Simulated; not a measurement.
# Collinear magnetic orders of GdTiGe, part 2 of 2

Does GdTiGe prefer parallel or opposed moments?

Plane-wave spin-polarised DFT; first run at PBEsol with U = 3.6 eV on Gd f; each input names its own settings.

So far. Step 2 (Start 1: ferro ++): The run ends ferromagnetic, with moments up to 7.24 μB.

## (5) Start 4: antiferro q=(0,1/2,0) +−−+

Level of this step: PBEsol with U = 3.6 eV on Gd f; plane-wave spin-polarised DFT, collinear, default PAW files, self-consistent single point.

The cell is doubled to 12 atoms to hold this order.

Contents of input.yaml:

```yaml
crystal:
  lattice:
    - [-2.0325, 2.0325, 7.727]
    - [4.065, -4.065, 15.454]
    - [2.0325, 2.0325, -7.727]
  atoms:
    - { symbol: Gd, position: [0.3251, 0.16255, 0.0], spin: 7.0 }
    - { symbol: Gd, position: [0.3251, 0.66255, 0.0], spin: -7.0 }
    - { symbol: Gd, position: [0.6749, 0.33745, 0.0], spin: -7.0 }
    - { symbol: Gd, position: [0.6749, 0.83745, 0.0], spin: 7.0 }
    - { symbol: Ti, position: [0.5, 0.0, 0.5] }
    - { symbol: Ti, position: [0.5, 0.5, 0.5] }
    - { symbol: Ti, position: [0.0, 0.25, 0.5] }
    - { symbol: Ti, position: [0.0, 0.75, 0.5] }
    - { symbol: Ge, position: [0.1268, 0.0634, 0.0] }
    - { symbol: Ge, position: [0.1268, 0.5634, 0.0] }
    - { symbol: Ge, position: [0.8732, 0.4366, 0.0] }
    - { symbol: Ge, position: [0.8732, 0.9366, 0.0] }
magnetization:
  spin_polarized: true
kpoints:
  mp_grid: { grid: [16, 8, 16] }
hamiltonian:
  xc: pbesol
  hubbard:
    sites: [{ species: Gd, l: f, u_eff: 3.6 }]
    projectors: ortho-atomic
scf:
  occupations: { method: fermi_dirac, width: 0.1 }
  lower_state_search: "off"
checkpoint:
  write: ground.run
  compress: false
  write_wavefunctions: false
  write_every: 100000
```

Started as:

```sh
dft run input.yaml --threads 4 --pin off --max-ram 8192MiB --backend cpu --events-out ev --progress --plain --runs-dir out
```

Numbers of over 12 decimals in the logs are rounded to 6 here.

Log:

```text
basis.fft_grid_basis auto: the FFT boxes are laid along the combinations [[1, 0, 1], [0, 1, 2], [0, 0, 1]] of the cell's own vectors, 4.065, 8.130 and 8.244 Å long. The dense box has 30×60×60 points. Along the cell's own vectors, as sized, it would have 60×120×60, 4.00 times as many. Of the 4 symmetry operations that the crystal satisfies within crystal.symmetry.tolerance (time reversal apart; of a slab, those that k [...]
Engine: dft, aarch64-unknown-linux-gnu
Pseudopotentials: kind: paw
[...]
with nothing else changed it takes a maximum of at least 16.71 GiB, with nothing to spare, and 18.38 GiB leaves up to a tenth: --max-ram 18.38GiB where that set the maximum, else more of the term that did, and with no share typed, where 18.38 GiB is over 0.88 of the host's memory or its container's limit, a share of 0.88 or more that holds the maximum too (--max-ram-frac F), where one does; The budget is ten eleventh [...]
```

Elapsed: 50 s, on 4 threads of Arm Neoverse V1, shared host; peak memory 6.4 GiB.

The input was rejected at the start.

The program's message: “Error: memory limit exceeded: the `cold-start seed` phase needs 16.71 GiB against the run's memory maximum of 8.00 GiB; largest carriers: wavefunctions 10.14 GiB, hubbard atomic tables 5.93 GiB, unmod …”

The program's reason: memory limit exceeded: the `cold-start seed` phase needs 16.71 GiB against the run's memory maximum of 8.00 GiB.

## (6) Run 5 (antiferro q=(0,0,1/2) +−−+)

The cell is doubled to 12 atoms to hold this order.

input.yaml, the sections that differ from step 5:

```yaml
crystal:
  lattice:
    - [-2.0325, 2.0325, 7.727]
    - [2.0325, -2.0325, 7.727]
    - [4.065, 4.065, -15.454]
  atoms:
    - { symbol: Gd, position: [0.3251, 0.3251, 0.0], spin: 7.0 }
    - { symbol: Gd, position: [0.3251, 0.3251, 0.5], spin: -7.0 }
    - { symbol: Gd, position: [0.6749, 0.6749, 0.0], spin: -7.0 }
    - { symbol: Gd, position: [0.6749, 0.6749, 0.5], spin: 7.0 }
    - { symbol: Ti, position: [0.5, 0.0, 0.25] }
    - { symbol: Ti, position: [0.5, 0.0, 0.75] }
    - { symbol: Ti, position: [0.0, 0.5, 0.25] }
    - { symbol: Ti, position: [0.0, 0.5, 0.75] }
    - { symbol: Ge, position: [0.1268, 0.1268, 0.0] }
    - { symbol: Ge, position: [0.1268, 0.1268, 0.5] }
    - { symbol: Ge, position: [0.8732, 0.8732, 0.0] }
    - { symbol: Ge, position: [0.8732, 0.8732, 0.5] }
kpoints:
  mp_grid: { grid: [16, 16, 8] }
# magnetization, hamiltonian, scf, checkpoint: as in step 5
```

Log:

```text
basis.fft_grid_basis auto: the FFT boxes are laid along the combinations [[1, 1, 1], [0, 1, 0], [-1, 1, 0]] of the cell's own vectors, 5.749, 8.244 and 5.749 Å long. The dense box has 40×60×40 points. Along the cell's own vectors, as sized, it would have 60×60×120, 4.50 times as many. Of the 8 symmetry operations that the crystal satisfies within crystal.symmetry.tolerance (time reversal apart; of a slab, those that  [...]
Engine: dft, aarch64-unknown-linux-gnu
Pseudopotentials: kind: paw
[...]
with nothing else changed it takes a maximum of at least 10.23 GiB, with nothing to spare, and 11.26 GiB leaves up to a tenth: --max-ram 11.26GiB where that set the maximum, else more of the term that did, and with no share typed, where 11.26 GiB is over 0.88 of the host's memory or its container's limit, a share of 0.88 or more that holds the maximum too (--max-ram-frac F), where one does; The budget is ten eleventh [...]
```

The job ended after 25 s (4 threads; peak memory 4 GiB).

The input was rejected at the start.

The program's message: “Error: memory limit exceeded: the `cold-start seed` phase needs 10.23 GiB against the run's memory maximum of 8.00 GiB; largest carriers: wavefunctions 6.09 GiB, hubbard atomic tables 3.57 GiB, unmode …”

The program's reason: memory limit exceeded: the `cold-start seed` phase needs 10.23 GiB against the run's memory maximum of 8.00 GiB.

## (7) Start 6: antiferro q=(1/2,1/2,1/2) +−−+

A self-consistent run from these starting moments shows which magnetic state they lead to.

This order needs a doubled cell of 12 atoms.

input.yaml, the sections that differ from step 6:

```yaml
crystal:
  lattice:
    - [-4.065, 4.065, 15.454]
    - [0.0, 0.0, 15.454]
    - [0.0, 4.065, 0.0]
  atoms:
    - { symbol: Gd, position: [0.0, 0.3251, 0.0], spin: 7.0 }
    - { symbol: Gd, position: [0.5, 0.3251, 0.0], spin: -7.0 }
    - { symbol: Gd, position: [0.0, 0.6749, 0.0], spin: -7.0 }
    - { symbol: Gd, position: [0.5, 0.6749, 0.0], spin: 7.0 }
    - { symbol: Ti, position: [0.0, 0.0, 0.5] }
    - { symbol: Ti, position: [0.5, 0.0, 0.5] }
    - { symbol: Ti, position: [0.5, 0.5, 0.5] }
    - { symbol: Ti, position: [0.0, 0.5, 0.5] }
    - { symbol: Ge, position: [0.0, 0.1268, 0.0] }
    - { symbol: Ge, position: [0.5, 0.1268, 0.0] }
    - { symbol: Ge, position: [0.0, 0.8732, 0.0] }
    - { symbol: Ge, position: [0.5, 0.8732, 0.0] }
kpoints:
  mp_grid: { grid: [8, 16, 16] }
# magnetization, hamiltonian, scf, checkpoint: as in step 6
```

Log:

```text
[...]
Crystal: 12 atoms, lattice volume = 255.365 Å³
Basis set: ecut = 420 eV, 5019 PW (Γ), FFT grids on a1−a2−a3, a2, a3
Bands: 123, of which v1, the nominal top of the filled ones, is band 88 counted from 1 (87 counted from 0)
Symmetry: 16 space group operations
[...]
k-points: 205 of 2048
[...]
Starting moments: Σ|m| = 28 μB on 4 of 12 sites
[...]
Free energy (F): -63829.406705 eV
[...]
Internal energy: -63828.874852 eV  (E = F + TS)
E sigma→0 (E₀):  -63829.140778 eV
Entropy (-TS):   -0.531854 eV (-44.321 meV/atom)
Fermi energy:    12.960062 eV
[...]
Occupation matrices written to <dir>
[key lines of the parts left out:]
SCF converged after 15 iterations
Magnetization: 0.0000 μB (88.0000 up, 88.0000 down)
```

Wall time 4.9 min (4 threads); peak memory 7.3 GiB.

The run ends antiferromagnetic, with moments up to 7.19 μB, 13.5 meV an atom above the first run in free energy.

## (8) The states side by side

Lowest of the starts tried; no proof of the ground state. Ranking, by row:

```csv
typed order,final state,order kept,energy over the lowest (meV an atom),energy (meV a magnetic atom),largest moment (μB),net moment (μB a cell),atoms
ferro ++,ferromagnetic,yes,0,0,7.239,17.17,6
"antiferro q=(1/2,1/2,1/2) +--+",antiferromagnetic,yes,13.48,40.43,7.192,0,12
```

## (9) What came out

```
lowest state found                : ferromagnetic (typed ferro ++)
largest site moment in that state : 7.24 μB
net moment a cell in that state   : 17.2 μB
next state                        : antiferromagnetic, 40.4 meV a magnetic atom higher
```

In words: Of the runs that finished, the ferromagnetic state from the start «ferro ++» lies lowest, with moments up to 7.24 μB, 40 meV a magnetic atom below the next, an antiferromagnetic state. The moments on Gd change by no more than 1 % between the orders, so they keep their size. Not in the ranking, since the run did not finish: «antiferro +−», «antiferro q=(0,0,1/2) +−+−», «antiferro q=(0,1/2,0) +−−+» and «antiferro q=(0,0,1/2) +−−+». These are free energies at a smearing of 0.1 eV; extrapolated to zero width the step to the next state is 65.5 meV a magnetic atom.

Caveats: Only free energies at a smearing of 0.1 eV are compared; with states at the Fermi level the differences shift at zero width. Only 2 distinct end states were reached, which is no proof of the ground state: further patterns and wavevectors are not in the ranking. The cell is a database entry; whether it is the phase that this substance takes at low temperature was not checked, so the results belong to this structure alone. The program's own search for lower states was off in the run that this rests on. The 4f shell is half filled, so it carries no orbital moment to first order.

[Logs and program files are shortened in this print: banners, set-up blocks, solver, clock and traceback lines can be left out without a mark of their own.]

[Logs are printed without paths, hosts, clocks, repeated set-up lines and the standing remarks that a program may print on its own settings, such as how far it seeks lower states.]

[Hosts, paths, dates, database ids (printed as entryN), source tags and the programs' standing remarks are cut or masked in the printed files.]

[Where a cell is said to come from a database of computed structures, the database is the Materials Project.]
